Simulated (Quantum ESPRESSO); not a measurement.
# GaP under biaxial strain, [111] free, part 2 of 3

How do the gap, the valleys and the masses of GaP change in a film strained to its substrate, grown along [111]? The cell was relaxed beforehand at this level; its volume lies 3.2 % over that of the starting entry.

Quantum ESPRESSO 7.5; DFT PBE, spin-orbit coupling, plane waves, PseudoDojo fully relativistic norm-conserving pseudopotentials, table fr-pbe-0.4-standard.

So far, gap (eV): step 4 (band edges, strain +0 %) 1.53; step 6 (strain -0.005) 1.53; step 8 (strain 0.005) 1.44.

### Step 9. Cell, strain -1 %

The cell differs from the one that the last finished run ended in (α 60.3 → 59.4°, β 60.3 → 59.4°, γ 60.3 → 59.4°; other edges change by under 0.2 %).

relax.in reads:

```
&control
   calculation = 'relax'
   prefix = 'x'
   outdir = './tmp'
   pseudo_dir = './pseudo'
   tprnfor = .true.
   tstress = .true.
   forc_conv_thr = 1.5d-04
   etot_conv_thr = 1.0d-06
   nstep = 40
/
&system
   ibrav = 0
   nat = 2
   ntyp = 2
   ecutwfc = 80.0
   occupations = 'smearing'
   smearing = 'gaussian'
   degauss = 0.001
   noncolin = .true.
   lspinorb = .true.
/
&electrons
   conv_thr = 1.0d-10
   mixing_beta = 0.7
   electron_maxstep = 100
/
&ions
/
ATOMIC_SPECIES
 Ga     69.7230  Ga.upf
 P      30.9738  P.upf
CELL_PARAMETERS angstrom
     0.026770594    2.753173530    2.753173530
     2.753173530    0.026770594    2.753173530
     2.753173530    2.753173530    0.026770594
ATOMIC_POSITIONS crystal
 Ga     0.000000000   0.000000000   0.000000000
 P      0.750000000   0.750000000   0.750000000
K_POINTS automatic
 6 6 6 0 0 0
```

Started as:

```bash
$ OMP_NUM_THREADS=1 mpirun -n 4 pw.x -nk 4 -in relax.in > relax.out
```

Output:

```text
[banner, memory and clock lines left out]
Program PWSCF v.7.5

     Message from routine setup:
     using ibrav=0 with symmetry is DISCOURAGED, use correct ibrav instead

     G-vector sticks info

     bravais-lattice index     =            0
     lattice parameter (alat)  =       7.3580  a.u.
     unit-cell volume          =     277.5534 (a.u.)^3
     number of atoms/cell      =            2
     number of atomic types    =            2
[...]
bfgs converged in   5 scf cycles and   4 bfgs steps
     (criteria: energy <  1.0E-06 Ry, force <  1.5E-04 Ry/Bohr)

     End of BFGS Geometry Optimization

     Final energy             =    -166.8325030978 Ry

     File ./tmp/x.bfgs deleted, as requested
Begin final coordinates

ATOMIC_POSITIONS (crystal)
Ga              -0.0006446096       -0.0006446096       -0.0006446096
P                0.7506446096        0.7506446096        0.7506446096
End final coordinates

     XML data file, charge density, pseudopotentials, collected wavefunctions
[key lines of the parts left out:]
!    total energy              =    -166.83250310 Ry
the Fermi energy is     8.4335 ev
convergence has been achieved in   2 iterations
```

The job ended after 1.7 min (4 MPI ranks of Arm Neoverse V1, shared host; peak memory 0.14 GiB).

The steps of the relaxation:

| step | energy less that of the first step (eV) | largest force (eV/Å) |
| --- | --- | --- |
| 1 | 0.0000 | 0.1155 |
| 2 | -0.0004 | 0.0714 |
| 3 | -0.0007 | 0.0224 |
| 4 | -0.0007 | 0.0004 |
| 5 | -0.0007 | 0.0002 |

Final coordinates:

```
CELL_PARAMETERS angstrom
0.02677 2.75317 2.75317
2.75317 0.02677 2.75317
2.75317 2.75317 0.02677
ATOMIC_POSITIONS crystal
Ga 0.99936 0.99936 0.99936
P 0.75064 0.75064 0.75064
```

With a free strain of +0.46 %, built into this cell, the stress on the free axis is gone.

### Step 10. Band edges, strain -1 %

bands.in reads:

```
&control
  verbosity = 'high'
   calculation = 'bands'
   prefix = 'x'
   outdir = './tmp'
   pseudo_dir = './pseudo'
/
&system
  nbnd = 34
   ibrav = 0
   nat = 2
   ntyp = 2
   ecutwfc = 80.0
   occupations = 'smearing'
   smearing = 'gaussian'
   degauss = 0.001
   noncolin = .true.
   lspinorb = .true.
/
&electrons
  diago_full_acc = .true.
  diago_thr_init = 1.0d-9
   conv_thr = 1.0d-10
   mixing_beta = 0.7
   electron_maxstep = 100
/
ATOMIC_SPECIES
 Ga     69.7230  Ga.upf
 P      30.9738  P.upf
CELL_PARAMETERS angstrom
     0.026770594    2.753173530    2.753173530
     2.753173530    0.026770594    2.753173530
     2.753173530    2.753173530    0.026770594
ATOMIC_POSITIONS crystal
 Ga    -0.000644610  -0.000644610  -0.000644610
 P      0.750644610   0.750644610   0.750644610
K_POINTS crystal
 265
   0.000000000  0.000000000  0.000000000 1
   0.000034085  0.003505449  0.003505449 1
   0.003505449  0.000034085  0.003505449 1
   0.003505449  0.003505449  0.000034085 1
   0.002502829  0.002502829  0.004957454 1
  -0.002454625  0.002454625  0.000000000 1
   0.002502829  0.004957454  0.002502829 1
  -0.002454625  0.000000000  0.002454625 1
      [... 257 more points cut here ...]
```

Started as:

```bash
$ OMP_NUM_THREADS=1 mpirun -n 4 pw.x -nk 4 -in bands.in > bands.out
```

Output:

```text
[banner, memory and clock lines left out]
Program PWSCF v.7.5

     Atomic positions and unit cell read from directory:
     ./tmp/x.save/

     Message from routine setup:
     using ibrav=0 with symmetry is DISCOURAGED, use correct ibrav instead

     G-vector sticks info

     bravais-lattice index     =            0
     lattice parameter (alat)  =       7.3580  a.u.
     unit-cell volume          =     277.5534 (a.u.)^3
     number of atoms/cell      =            2
     number of atomic types    =            2
     number of electrons       =        18.00
[...]
k = 0.0050-0.0000-0.0000 (  3377 PWs)   bands (ev):

[...]
19.7899  19.7901

          k =-0.0000 0.0050-0.0000 (  3377 PWs)   bands (ev):

[...]
19.7899  19.7901

          k =-0.0000-0.0000 0.0050 (  3377 PWs)   bands (ev):

[...]
19.7899  19.7901

     [... levels at further points cut ...]
          k = 0.6378-0.0319-0.0319 (  3343 PWs)   bands (ev):

[...]
4.8979   4.8990   9.1058   9.1123   9.4807   9.4811  17.1244  17.1376
    17.3062  17.3158  18.4262  18.4389  19.6082  19.6087  20.6252  20.6270
    20.7637  20.7653

     XML data file, pseudopotentials, collected wavefunctions
```

Run time: 4.2 min. Hardware: 4 MPI ranks; peak memory 0.14 GiB.

Principal masses from central differences at 0.008 and 0.03 1/Å; none where several bands meet, where no mass tensor could be fitted or where the gap at the point is too small for a parabola; 0.04 and 0.08 1/Å away from Γ, extrapolated to zero step, since the plane-wave count jumps with k; none for the valence maximum, since another band lies close below it and the curvature changes within a few kT or between the two step lengths. Band extrema:

| band | point | k1 | k2 | k3 | valleys in the zone | degeneracy | E - E_VBM (eV) | direct gap there (eV) | m1 (m_e) | m2 (m_e) | m3 (m_e) | DOS mass of one valley (m_e) | conductivity mass (m_e) | non-parabolicity (1/eV) |
| --- | --- | --- | --- | --- | --- | --- | --- | --- | --- | --- | --- | --- | --- | --- |
| conduction | Γ | 0 | 0 | 0 | 1 | 2 | 1.612 | 1.612 | 0.0957 | 0.112 | 0.112 | 0.106 | 0.106 | 0.83 |
| conduction | (0,0,0.5) | 0 | 0 | 0.5 | 3 | 2 | 1.507 | 2.644 | 0.132 | 0.137 | 1.79 | 0.318 | 0.194 | - |
| conduction | (0.5,0.5,0.5) | 0.5 | 0.5 | 0.5 | 1 | 2 | 1.7 | 2.754 | 0.136 | 0.136 | 1.84 | 0.324 | 0.197 | - |
| valence | Γ | 0 | 0 | 0 | 1 | 2 | 0 | 1.612 | - | - | - | - | - | - |
| conduction | (0,0.43,0.43) | -4.00e-4 | 0.4284 | 0.4284 | 6 | 2 | 1.541 | 4.092 | 0.193 | 0.294 | 1.13 | 0.4 | 0.317 | - |

The gap is 1.507 eV, -24 meV against the first member of the series.

### Step 11. Cell, strain +1 %

The cell differs from the one that the last finished run ended in (α 59.4 → 60.6°, β 59.4 → 60.6°, γ 59.4 → 60.6°; other edges change by under 0.2 %).

relax.in: that of step 9 with these lines changed.

```diff
@@ -33,5 +33,5 @@
 CELL_PARAMETERS angstrom
-     0.026770594    2.753173530    2.753173530
-     2.753173530    0.026770594    2.753173530
-     2.753173530    2.753173530    0.026770594
+    -0.025604073    2.755877711    2.755877711
+     2.755877711   -0.025604073    2.755877711
+     2.755877711    2.755877711   -0.025604073
 ATOMIC_POSITIONS crystal
```

Started as:

```bash
$ OMP_NUM_THREADS=1 mpirun -n 4 pw.x -nk 4 -in relax.in > relax.out
```

Output:

```text
[banner, memory and clock lines left out]
Program PWSCF v.7.5

     Message from routine setup:
     using ibrav=0 with symmetry is DISCOURAGED, use correct ibrav instead

     G-vector sticks info

     bravais-lattice index     =            0
     lattice parameter (alat)  =       7.3652  a.u.
     unit-cell volume          =     286.4289 (a.u.)^3
     number of atoms/cell      =            2
     number of atomic types    =            2
[...]
bfgs converged in   5 scf cycles and   4 bfgs steps
     (criteria: energy <  1.0E-06 Ry, force <  1.5E-04 Ry/Bohr)

     End of BFGS Geometry Optimization

     Final energy             =    -166.8325610220 Ry

     File ./tmp/x.bfgs deleted, as requested
Begin final coordinates

ATOMIC_POSITIONS (crystal)
Ga               0.0005798636        0.0005798636        0.0005798636
P                0.7494201364        0.7494201364        0.7494201364
End final coordinates

     XML data file, charge density, pseudopotentials, collected wavefunctions
[key lines of the parts left out:]
!    total energy              =    -166.83256102 Ry
the Fermi energy is     7.9133 ev
convergence has been achieved in   2 iterations
```

The job ended after 1.7 min (4 MPI ranks; peak memory 0.15 GiB; 7 min of CPU time).

With a free strain of -0.40 %, built into this cell, the stress on the free axis is gone.

### Step 12. Band edges, strain +1 %

bands.in reads:

```
&control
  verbosity = 'high'
   calculation = 'bands'
   prefix = 'x'
   outdir = './tmp'
   pseudo_dir = './pseudo'
/
&system
  nbnd = 34
   ibrav = 0
   nat = 2
   ntyp = 2
   ecutwfc = 80.0
   occupations = 'smearing'
   smearing = 'gaussian'
   degauss = 0.001
   noncolin = .true.
   lspinorb = .true.
/
&electrons
  diago_full_acc = .true.
  diago_thr_init = 1.0d-9
   conv_thr = 1.0d-10
   mixing_beta = 0.7
   electron_maxstep = 100
/
ATOMIC_SPECIES
 Ga     69.7230  Ga.upf
 P      30.9738  P.upf
CELL_PARAMETERS angstrom
    -0.025604073    2.755877711    2.755877711
     2.755877711   -0.025604073    2.755877711
     2.755877711    2.755877711   -0.025604073
ATOMIC_POSITIONS crystal
 Ga     0.000579864   0.000579864   0.000579864
 P      0.749420136   0.749420136   0.749420136
K_POINTS crystal
 212
   0.000000000  0.000000000  0.000000000 1
  -0.000032600  0.003508892  0.003508892 1
   0.003508892 -0.000032600  0.003508892 1
   0.003508892  0.003508892 -0.000032600 1
   0.002458110  0.002458110  0.004962323 1
  -0.002504213  0.002504213  0.000000000 1
   0.002458110  0.004962323  0.002458110 1
  -0.002504213  0.000000000  0.002504213 1
      [... 204 more points cut here ...]
```

Started as:

```bash
$ OMP_NUM_THREADS=1 mpirun -n 4 pw.x -nk 4 -in bands.in > bands.out
```

Output:

```text
[banner, memory and clock lines left out]
Program PWSCF v.7.5

     Atomic positions and unit cell read from directory:
     ./tmp/x.save/

     Message from routine setup:
     using ibrav=0 with symmetry is DISCOURAGED, use correct ibrav instead

     G-vector sticks info

     bravais-lattice index     =            0
     lattice parameter (alat)  =       7.3652  a.u.
     unit-cell volume          =     286.4289 (a.u.)^3
     number of atoms/cell      =            2
     number of atomic types    =            2
     number of electrons       =        18.00
[...]
k = 0.0050 0.0000 0.0000 (  3476 PWs)   bands (ev):

[...]
19.2956  19.2957

          k = 0.0000 0.0050 0.0000 (  3476 PWs)   bands (ev):

[...]
19.2956  19.2957

          k = 0.0000 0.0000 0.0050 (  3476 PWs)   bands (ev):

[...]
19.2956  19.2957

     [... levels at further points cut ...]
          k = 0.0107-0.0107-0.0107 (  3478 PWs)   bands (ev):

[...]
7.0768   7.0784   8.4747   8.4757  10.7813  10.7824  10.9155  10.9155
    11.0503  11.0518  15.6404  15.6404  16.6623  16.6636  16.6640  16.6652
    19.2903  19.2906

     XML data file, pseudopotentials, collected wavefunctions
```

Wall time 3.5 min (4 MPI ranks); peak memory 0.14 GiB.

Principal masses from central differences at 0.008 and 0.03 1/Å; none where several bands meet, where no mass tensor could be fitted or where the gap at the point is too small for a parabola; 0.04 and 0.08 1/Å away from Γ, extrapolated to zero step, since the plane-wave count jumps with k; none for the valence maximum, since another band lies close below it and the curvature changes within a few kT or between the two step lengths. Band extrema:

| band | point | k1 | k2 | k3 | valleys in the zone | degeneracy | E - E_VBM (eV) | direct gap there (eV) | m1 (m_e) | m2 (m_e) | m3 (m_e) | DOS mass of one valley (m_e) | conductivity mass (m_e) | non-parabolicity (1/eV) |
| --- | --- | --- | --- | --- | --- | --- | --- | --- | --- | --- | --- | --- | --- | --- |
| conduction | Γ | 0 | 0 | 0 | 1 | 2 | 1.353 | 1.353 | 0.0893 | 0.0893 | 0.0991 | 0.0924 | 0.0923 | 0.88 |
| conduction | (0,0,0.5) | 0 | 0 | 0.5 | 3 | 2 | 1.497 | 2.556 | 0.131 | 0.135 | 1.81 | 0.317 | 0.192 | - |
| conduction | (0.5,0.5,0.5) | 0.5 | 0.5 | 0.5 | 1 | 2 | 1.324 | 2.476 | 0.131 | 0.131 | 1.75 | 0.311 | 0.189 | - |
| valence | Γ | 0 | 0 | 0 | 1 | 2 | 0 | 1.353 | - | - | - | - | - | - |

The gap is 1.324 eV, -207 meV against the first member of the series.

### Step 13. Cell, strain -2 %

The cell differs from the one that the last finished run ended in (α 60.6 → 58.7°, β 60.6 → 58.7°, γ 60.6 → 58.7°; other edges change by under 0.2 %).

relax.in: that of step 11 with these lines changed.

```diff
@@ -33,5 +33,5 @@
 CELL_PARAMETERS angstrom
-    -0.025604073    2.755877711    2.755877711
-     2.755877711   -0.025604073    2.755877711
-     2.755877711    2.755877711   -0.025604073
+     0.053453971    2.752317484    2.752317484
+     2.752317484    0.053453971    2.752317484
+     2.752317484    2.752317484    0.053453971
 ATOMIC_POSITIONS crystal
```

Started as:

```bash
$ OMP_NUM_THREADS=1 mpirun -n 4 pw.x -nk 4 -in relax.in > relax.out
```

Output:

```text
[banner, memory and clock lines left out]
Program PWSCF v.7.5

     Message from routine setup:
     using ibrav=0 with symmetry is DISCOURAGED, use correct ibrav instead

     G-vector sticks info

     bravais-lattice index     =            0
     lattice parameter (alat)  =       7.3562  a.u.
     unit-cell volume          =     273.2020 (a.u.)^3
     number of atoms/cell      =            2
     number of atomic types    =            2
[...]
bfgs converged in   5 scf cycles and   4 bfgs steps
     (criteria: energy <  1.0E-06 Ry, force <  1.5E-04 Ry/Bohr)

     End of BFGS Geometry Optimization

     Final energy             =    -166.8313778775 Ry

     File ./tmp/x.bfgs deleted, as requested
Begin final coordinates

ATOMIC_POSITIONS (crystal)
Ga              -0.0013208317       -0.0013208317       -0.0013208317
P                0.7513208317        0.7513208317        0.7513208317
End final coordinates

     XML data file, charge density, pseudopotentials, collected wavefunctions
[key lines of the parts left out:]
!    total energy              =    -166.83137788 Ry
the Fermi energy is     8.6657 ev
convergence has been achieved in   4 iterations
```

Run time: 1.9 min. Hardware: 4 MPI ranks; peak memory 0.14 GiB.

With a free strain of +0.91 %, built into this cell, the stress on the free axis is gone.

### Step 14. Band edges, strain -2 %

bands.in reads:

```
&control
  verbosity = 'high'
   calculation = 'bands'
   prefix = 'x'
   outdir = './tmp'
   pseudo_dir = './pseudo'
/
&system
  nbnd = 34
   ibrav = 0
   nat = 2
   ntyp = 2
   ecutwfc = 80.0
   occupations = 'smearing'
   smearing = 'gaussian'
   degauss = 0.001
   noncolin = .true.
   lspinorb = .true.
/
&electrons
  diago_full_acc = .true.
  diago_thr_init = 1.0d-9
   conv_thr = 1.0d-10
   mixing_beta = 0.7
   electron_maxstep = 100
/
ATOMIC_SPECIES
 Ga     69.7230  Ga.upf
 P      30.9738  P.upf
CELL_PARAMETERS angstrom
     0.053453971    2.752317484    2.752317484
     2.752317484    0.053453971    2.752317484
     2.752317484    2.752317484    0.053453971
ATOMIC_POSITIONS crystal
 Ga    -0.001320832  -0.001320832  -0.001320832
 P      0.751320832   0.751320832   0.751320832
K_POINTS crystal
 265
   0.000000000  0.000000000  0.000000000 1
   0.000068060  0.003504359  0.003504359 1
   0.003504359  0.000068060  0.003504359 1
   0.003504359  0.003504359  0.000068060 1
   0.002526082  0.002526082  0.004955913 1
  -0.002429831  0.002429831  0.000000000 1
   0.002526082  0.004955913  0.002526082 1
  -0.002429831  0.000000000  0.002429831 1
      [... 257 more points cut here ...]
```

Started as:

```bash
$ OMP_NUM_THREADS=1 mpirun -n 4 pw.x -nk 4 -in bands.in > bands.out
```

Output:

```text
[banner, memory and clock lines left out]
Program PWSCF v.7.5

     Atomic positions and unit cell read from directory:
     ./tmp/x.save/

     Message from routine setup:
     using ibrav=0 with symmetry is DISCOURAGED, use correct ibrav instead

     G-vector sticks info

     bravais-lattice index     =            0
     lattice parameter (alat)  =       7.3562  a.u.
     unit-cell volume          =     273.2020 (a.u.)^3
     number of atoms/cell      =            2
     number of atomic types    =            2
     number of electrons       =        18.00
[...]
k = 0.0050 0.0000 0.0000 (  3301 PWs)   bands (ev):

[...]
20.0322  20.0324

          k = 0.0000 0.0050 0.0000 (  3301 PWs)   bands (ev):

[...]
20.0322  20.0324

          k = 0.0000 0.0000 0.0050 (  3301 PWs)   bands (ev):

[...]
20.0322  20.0324

     [... levels at further points cut ...]
          k = 0.6636-0.0354-0.0354 (  3309 PWs)   bands (ev):

[...]
5.0900   5.0908   9.2675   9.2765   9.6245   9.6272  17.5484  17.5599
    17.7463  17.7552  18.9800  19.0003  19.9312  19.9314  20.7342  20.7454
    20.8849  20.8864

     XML data file, pseudopotentials, collected wavefunctions
```

Wall time 4.2 min (4 MPI ranks); peak memory 0.14 GiB; 17 min of CPU time.

Principal masses from central differences at 0.008 and 0.03 1/Å; none where several bands meet, where no mass tensor could be fitted or where the gap at the point is too small for a parabola; 0.04 and 0.08 1/Å away from Γ, extrapolated to zero step, since the plane-wave count jumps with k; none for the valence maximum, since another band lies close below it and the curvature changes within a few kT or between the two step lengths. Band extrema:

| band | point | k1 | k2 | k3 | valleys in the zone | degeneracy | E - E_VBM (eV) | direct gap there (eV) | m1 (m_e) | m2 (m_e) | m3 (m_e) | DOS mass of one valley (m_e) | conductivity mass (m_e) | non-parabolicity (1/eV) |
| --- | --- | --- | --- | --- | --- | --- | --- | --- | --- | --- | --- | --- | --- | --- |
| conduction | Γ | 0 | 0 | 0 | 1 | 2 | 1.659 | 1.659 | 0.0898 | 0.128 | 0.128 | 0.114 | 0.112 | 0.83 |
| conduction | (0,0,0.5) | 0 | 0 | 0.5 | 3 | 2 | 1.459 | 2.657 | 0.129 | 0.14 | 1.78 | 0.318 | 0.194 | - |
| conduction | (0.5,0.5,0.5) | 0.5 | 0.5 | 0.5 | 1 | 2 | 1.856 | 2.899 | 0.139 | 0.139 | 1.89 | 0.332 | 0.201 | - |
| valence | Γ | 0 | 0 | 0 | 1 | 2 | 0 | 1.659 | - | - | - | - | - | - |
| conduction | (0,0.44,0.44) | -9.00e-4 | 0.4441 | 0.4441 | 6 | 2 | 1.438 | 4.056 | 0.163 | 0.436 | 1.8 | 0.505 | 0.335 | - |

The gap is 1.438 eV, -93 meV against the first member of the series.

### Step 15. Cell, strain +2 %

The cell differs from the one that the last finished run ended in (α 58.7 → 61.2°, β 58.7 → 61.2°, γ 58.7 → 61.2°; other edges change by under 0.2 %).

relax.in: that of step 13 with these lines changed.

```diff
@@ -33,5 +33,5 @@
 CELL_PARAMETERS angstrom
-     0.053453971    2.752317484    2.752317484
-     2.752317484    0.053453971    2.752317484
-     2.752317484    2.752317484    0.053453971
+    -0.051404382    2.757616825    2.757616825
+     2.757616825   -0.051404382    2.757616825
+     2.757616825    2.757616825   -0.051404382
 ATOMIC_POSITIONS crystal
```

Started as:

```bash
$ OMP_NUM_THREADS=1 mpirun -n 4 pw.x -nk 4 -in relax.in > relax.out
```

Output:

```text
[banner, memory and clock lines left out]
Program PWSCF v.7.5

     Message from routine setup:
     using ibrav=0 with symmetry is DISCOURAGED, use correct ibrav instead

     G-vector sticks info

     bravais-lattice index     =            0
     lattice parameter (alat)  =       7.3703  a.u.
     unit-cell volume          =     290.9402 (a.u.)^3
     number of atoms/cell      =            2
     number of atomic types    =            2
[...]
bfgs converged in   5 scf cycles and   4 bfgs steps
     (criteria: energy <  1.0E-06 Ry, force <  1.5E-04 Ry/Bohr)

     End of BFGS Geometry Optimization

     Final energy             =    -166.8315904465 Ry

     File ./tmp/x.bfgs deleted, as requested
Begin final coordinates

ATOMIC_POSITIONS (crystal)
Ga               0.0011287849        0.0011287849        0.0011287849
P                0.7488712151        0.7488712151        0.7488712151
End final coordinates

     XML data file, charge density, pseudopotentials, collected wavefunctions
[key lines of the parts left out:]
!    total energy              =    -166.83159045 Ry
the Fermi energy is     7.6488 ev
convergence has been achieved in   3 iterations
```

The job ended after 1.9 min (4 MPI ranks; peak memory 0.15 GiB; 7.5 min of CPU time).

With a free strain of -0.80 %, built into this cell, the stress on the free axis is gone.

[end of part 2 of 3]

[Launcher and loader lines and one remark on files are left out of these logs.]

[Logs are printed without paths, hosts, clocks, repeated set-up lines and the standing remarks that a program may print on its own settings, such as how far it seeks lower states.]

[Hosts, paths, dates, database ids (printed as entryN), source tags and the programs' standing remarks are cut or masked in the printed files.]
